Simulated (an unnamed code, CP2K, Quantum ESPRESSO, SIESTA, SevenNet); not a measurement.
**Structure and levels of amorphous ZrO2 at 5.04 g/cm³ (84 atoms) across programs**

Aim: relax amorphous ZrO2 at 5.04 g/cm³ (84 atoms), then compare forces, pressure and levels from several programs at that geometry.

These are calculated values.

### Step 1. The structure

The cell holds 84 atoms (28 Zr and 56 O), with edges of 10.43, 10.43 and 10.43 Å. Recipe: 84 atoms (28 Zr, 56 O) placed at random at 5.04 g/cm³, melted at 5000 K for 10 ps at fixed volume with the Morse and Coulomb pair potential with partial charges (Pedone, Malavasi, Menziani, Cormack and Segre, J. Phys. Chem. B 110, 11780 (2006)). Quenched from 5000 K to 300 K at 50 K/ps and fixed volume, held 5 ps, then minimised at fixed cell. Then the atoms were relaxed with SevenNet 0 in the fixed cell. Then the atoms were relaxed with CP2K double zeta, PBE.

### Step 2. The relaxation

CP2K double zeta (DZVP-MOLOPT-SR, GTH-PBE potentials, 480 Ry; k-points Γ) took 25 geometry steps and reached its thresholds. It started from the geometry that SevenNet 0 had relaxed.

```
                                 before           after
      energy (meV/atom)               0            -4.2
Zr-O bonds under 2.82 Å  173 at 2.165 Å  171 at 2.154 Å
```

Atoms moved by 0.05 Å r.m.s. and 0.11 Å at most, with the common shift taken off.

### Step 3. Local order after relaxation

Density 5.04 g/cm³, 13.52 Å³ an atom.

g(r), total and by pair (bins of 0.2 Å):

```
r (Å)  total   O-O  O-Zr  Zr-Zr
 1.80   0.04  0.00  0.08   0.00
 2.00   2.09  0.00  4.70   0.00
 2.20   2.20  0.00  4.95   0.00
 2.40   0.42  0.14  0.80   0.00
 2.60   0.76  1.50  0.22   0.00
 2.80   1.17  2.59  0.03   0.00
 3.00   1.06  2.28  0.06   0.12
 3.20   1.02  1.71  0.28   1.22
 3.40   0.88  0.92  0.43   2.50
 3.60   0.76  0.67  0.57   1.83
 3.80   0.95  0.46  0.96   2.88
 4.00   1.20  0.98  1.33   1.59
 4.20   1.09  0.88  1.27   1.19
 4.40   0.89  0.54  1.35   0.42
 4.60   1.09  0.64  1.71   0.43
 4.80   1.06  0.86  1.39   0.60
 5.00   0.86  0.97  0.83   0.60
```

Bonds by pair of elements; cutoffs follow the first minimum of g(r), held within bounds set by covalent radii, and pairs that aren't listed don't count as bonded:

```csv
pair A-B,cutoff (Å),bonds,mean length (Å),spread (Å),shortest (Å),B about A,A about B
O-Zr,2.82,171,2.15,0.135,1.87,3.05,6.11
```

How many atoms have how many bonded neighbours:

```csv
element,mean,2,3,4,5,6,7
O,3.05,3,47,6,0,0,0
Zr,6.11,0,0,1,2,18,7
```

Bond angles (no mean is given where the spread exceeds 20°):

```csv
angle,count,mean (°),spread (°)
O-Zr-O,443,-,-
Zr-O-Zr,180,117,18.4
```

Bond length by coordination (bonds to H left out):

```csv
element,coordination,atoms,mean bond length (Å)
O,2,3,1.99
O,3,47,2.14
O,4,6,2.26
Zr,4,1,2.01
Zr,5,2,2.09
Zr,6,18,2.14
Zr,7,7,2.21
```

For some of the pairs, g(r) has its first main peak near 2.8 Å (O-O) and 2.1 Å (O-Zr). By these cutoffs 84 % of O atoms have 3 and 64 % of Zr atoms have 6 bonded neighbours. Bonds at O atoms with 2 neighbours average 1.99 Å, against 2.26 Å at those with 4.

### Step 4. The plane-wave reference

Quantum ESPRESSO 7.5: Kohn-Sham DFT, PBE, SSSP efficiency 1.3.0 pseudopotentials, plane waves. Its input for the relaxed cell:

```
&control
  calculation = 'scf'
  pseudo_dir = './pseudo'
  outdir = './tmp'
  disk_io = 'none'
  tprnfor = .true.
  tstress = .true.
/
&system
  ibrav = 0
  nat = 84
  ntyp = 2
  ecutwfc = 60
  ecutrho = 480
  nosym = .true.
  occupations = 'smearing'
  smearing = 'fd'
  degauss = 0.003675
/
&electrons
  conv_thr = 4.2e-07
  electron_maxstep = 100
  mixing_beta = 0.4
  mixing_mode = 'plain'
  diagonalization = 'david'
/
ATOMIC_SPECIES
Zr 91.224 Zr.upf
O 15.999 O.upf
CELL_PARAMETERS angstrom
10.43370 0.00000 0.00000
0.00000 10.43370 0.00000
0.00000 0.00000 10.43370
ATOMIC_POSITIONS crystal
Zr 0.09168 0.23768 0.09534
Zr 0.86113 0.57422 0.27509
Zr 0.99148 0.47384 0.62056
[... 79 atom lines left out ...]
O 0.41136 0.99484 0.55291
O 0.26298 0.13093 0.09585
K_POINTS gamma
```

The job ended after 2.5 min (8 MPI ranks of Intel Xeon 6975P-C (Granite Rapids), shared host; peak memory 4.3 GiB).

### Step 5. Side by side

CPU times are from a shared host and are rough.

| level | basis or training data | k-points | own r.m.s. force (meV/Å) | difference from the reference (meV/Å) | pressure (GPa) | Kohn-Sham gap (eV) | CPU time | memory (GiB) |
| --- | --- | --- | --- | --- | --- | --- | --- | --- |
| QE, PBE | plane waves, SSSP efficiency, 60/480 Ry | Γ | 56 | - | -2.28 | 3.60 | 20 min | 4.3 |
| CP2K triple zeta, PBE | TZV2P-UZH, GTH-PBE potentials, 600 Ry | Γ | 77 | 51 | -0.22 | 3.66 | - | - |
| SIESTA DZP, PBE | DZP orbitals, shift 0.01 Ry, mesh 400 Ry | Γ | 162 | 157 | 0.38 | 3.38 | - | - |
| SevenNet 0 | trained on PBE(+U) plane-wave data | - | 154 | 148 | 1.83 | - | - | - |

The gap is the spacing of the highest filled and lowest empty Kohn-Sham level on the mesh; a dash marks partly filled levels, a spacing under 0.15 eV or a method without such levels.

### Step 6. What came out

Relaxation in the fixed cell lowers the energy by 4 meV/atom at its own level and moves atoms by up to 0.11 Å. By the cutoffs of the final cell 0 bonds formed and 2 were lost, leaving 171. The reference finds an r.m.s. force of 56 meV/Å there and a pressure of -2.28 GPa, at a geometry that CP2K double zeta made.

Forces differ from the reference's by 51 meV/Å (CP2K triple zeta, PBE), 148 meV/Å (SevenNet 0) and 157 meV/Å (SIESTA DZP, PBE). CP2K double zeta is at its own minimum here, so the reference's force is itself a measure of how the two differ. Pressures lie +4.1 GPa (SevenNet 0), +2.1 GPa (CP2K triple zeta, PBE) and +2.7 GPa (SIESTA DZP, PBE) from the reference's. The highest filled and lowest empty levels lie 3.60 eV apart in the reference, against 3.66 eV in CP2K triple zeta, PBE and 3.38 eV in SIESTA DZP, PBE. By these cutoffs 84 % of O atoms have 3 and 64 % of Zr atoms have 6 bonded neighbours.

Caveats: The density was set by the recipe and held. One sample of a disordered cell; defect or tail levels can set the gap. Gaps are read on the mesh, which holds the band edges only if they fold onto it, and semilocal functionals tend to put them under measured ones. The quench rate of 50 K/ps is many orders above laboratory rates, so the cell is likely richer in defects and strain than a real sample. The reference samples only Γ, in a cell whose shortest periodic width is 10 Å. The plane-wave runs aren't exact: their cutoffs and mesh weren't converged further here. SIESTA's automatically made basis is far from complete, and its potentials were converted by us (checked for H, C, O, Si, Ge and Ca alone). Where levels are smeared, the DFT runs use Fermi–Dirac occupations at 580 K (0.05 eV), and energies are free energies.

[Logs are printed without paths, hosts, clocks, repeated set-up lines and the standing remarks that a program may print on its own settings, such as how far it seeks lower states.]

[Hosts, paths, dates, database ids (printed as entryN), source tags and the programs' standing remarks are cut or masked in the printed files.]
